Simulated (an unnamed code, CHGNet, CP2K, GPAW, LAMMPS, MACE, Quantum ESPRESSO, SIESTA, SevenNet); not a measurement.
**How far do other methods lie from plane waves? Glassy 47SiO2-6Al2O3-6FeO-28MgO-6CaO-3Na2O-3K2O (mol %) (87 atoms)**

Aim: forces, pressure of glassy 47SiO2-6Al2O3-6FeO-28MgO-6CaO-3Na2O-3K2O (mol %) (87 atoms) at one geometry, from other programs and methods, against plane-wave PBE.

Results are calculated, not measured.

## Step 1: The structure

The cell holds 87 atoms (15 Si, 4 Al, 2 Fe, 9 Mg, 2 Ca, 2 Na, 2 K and 51 O), with edges of 10.37, 10.37 and 10.37 Å. Recipe: 87 atoms (15 Si, 4 Al, 2 Fe, 9 Mg, 2 Ca, 2 Na, 2 K, 51 O) placed at random at 2.66 g/cm³, melted at 3000 K for 20 ps at fixed volume with the Buckingham and Coulomb pair potential of Guillot and Sator (Geochim. Cosmochim. Acta 71, 1249 (2007)) with the boron terms of Wang et al. (J. Non-Cryst. Solids 498, 294 (2018)). Quenched from 3000 K to 300 K at 100 K/ps and fixed volume, held 10 ps at zero pressure. The density is 2.80 g/cm³.

## Step 2: The reference input

Quantum ESPRESSO 7.5: Kohn-Sham DFT, PBE, SSSP efficiency 1.3.0 pseudopotentials, plane waves. Its input, pw.in:

```
&control
  calculation = 'scf'
  pseudo_dir = './pseudo'
  outdir = './tmp'
  disk_io = 'none'
  tprnfor = .true.
  tstress = .true.
/
&system
  ibrav = 0
  nat = 87
  ntyp = 8
  ecutwfc = 60
  ecutrho = 480
  nosym = .true.
  occupations = 'smearing'
  smearing = 'fd'
  degauss = 0.003675
  nspin = 2
  starting_magnetization(3) = 0.5
/
&electrons
  conv_thr = 4.4e-07
  electron_maxstep = 100
  mixing_beta = 0.2
  mixing_mode = 'local-TF'
  diagonalization = 'david'
/
ATOMIC_SPECIES
Si 28.085 Si.upf
Al 26.982 Al.upf
Fe1 55.845 Fe.upf
Mg 24.305 Mg.upf
Ca 40.078 Ca.upf
Na 22.990 Na.upf
K 39.098 K.upf
O 15.999 O.upf
CELL_PARAMETERS angstrom
10.37482 0.00000 0.00000
0.00000 10.37482 0.00000
0.00000 0.00000 10.37482
ATOMIC_POSITIONS crystal
Si 0.98759 0.84012 0.62640
Si 0.83118 0.90633 0.13607
Si 0.19339 0.65619 0.53304
Si 0.58060 0.18181 0.35978
[... 81 atom lines left out ...]
O 0.30811 0.51250 0.26485
O 0.56729 0.47122 0.15863
K_POINTS gamma
```

```console
$ OMP_NUM_THREADS=1 mpirun -np 4 pw.x -in pw.in > output.txt
```

Wall time 39 min (4 MPI ranks of Arm Neoverse V2, shared host); peak memory 3.8 GiB; 2.6 h of CPU time.

It converged with an r.m.s. force component of 1.0 eV/Å and a pressure of 1.4 GPa.

## Step 3: The other programs

- CHGNet: machine-learned potential, published weights.
- GPAW 26.7.0: PAW with atomic orbitals (LCAO), plane waves or a real-space grid of spacing h.
- MACE: machine-learned potential, published weights.
- SevenNet: machine-learned potential, published weights.

All use the same cell and atoms, and the electronic-structure runs the same k-mesh.

## Step 4: Side by side

Differences are against the reference: forces as r.m.s. over components, share as that over the reference's r.m.s. force, slope as the fitted ratio of a run's forces to the reference's.

```
                         run  Δ force, r.m.s. (meV/Å)  share (%)  slope  Δ pressure (GPa)  cores  CPU time  memory (GiB)
                   reference                        -          -      -                 -      4     2.6 h           3.8
      CHGNet 0.3.0 potential                      172       16.6  0.905            -0.146      1         -             -
GPAW PBE, LCAO dzp, h 0.18 Å                      303       29.3  1.095                 -      2         -             -
MACE MP-0b3 medium potential                      134       12.9  0.942             0.178      1         -             -
        SevenNet 0 potential                      113       10.9  0.961            0.0358      1         -             -
```

Runs without a result: CP2K PBE, DZVP-MOLOPT-SR, 800/50 Ry, diagonalisation (not converged); SIESTA PBE, DZP, shift 0.01 Ry, mesh 500 Ry (cut off at its time limit); CP2K GFN1-xTB, diagonalisation (not converged); SIESTA PBE, SZP, shift 0.01 Ry, mesh 500 Ry (cut off at its time limit); CP2K PBE, SZV-MOLOPT-SR, 800/50 Ry, diagonalisation (cut off at its time limit); GPAW PBE, LCAO dzp, h 0.25 Å (cut off at its time limit); GPAW PBE, LCAO sz(dzp), h 0.18 Å (cut off at its time limit).

CPU time is summed over cores on shared hosts, so it is rough.

## Step 5: What came out

Forces lie from 11 % (SevenNet 0 potential) to 29 % (GPAW PBE, LCAO dzp, h 0.18 Å) of the reference's r.m.s. force of 1.0 eV/Å away from it. The PBE run in local orbitals differs by 29 % (GPAW PBE, LCAO dzp, h 0.18 Å); basis, grid and potentials can all enter. Machine-learned potentials differ by 11 % (SevenNet 0 potential) to 17 % (CHGNet 0.3.0 potential); they were trained on other programs' data, the PBE(+U) sets with a Hubbard term on some transition metals in oxides and fluorides.

Caveats: The potentials hold different valence shells: 484 electrons in the reference, 536 in GPAW; this bears on differences. The reference's pressure holds the uncorrected Pulay stress of its 60 Ry basis, so small pressure differences may be the reference's own error. Machine-learned potentials mimic data converged in k, so the reference's own k-point error enters their differences. The quench rate of 100 K/ps is many orders above laboratory rates, so the cell is likely richer in defects and strain than a real sample. The network of bonds at the start is that of the classical potential that made the cell, and needn't be the one that DFT or experiment would give. The electronic-structure runs sample only Γ, in a cell whose shortest periodic width is 10 Å. Where levels are smeared, the DFT runs use Fermi–Dirac occupations at 580 K (0.05 eV), and energies are free energies. The reference's cutoffs and mesh weren't converged further here.

[Logs are printed without paths, hosts, clocks, repeated set-up lines and the standing remarks that a program may print on its own settings, such as how far it seeks lower states.]

[Hosts, paths, dates, database ids (printed as entryN), source tags and the programs' standing remarks are cut or masked in the printed files.]

[Cells were taken only where this reference lay near another plane-wave run.]
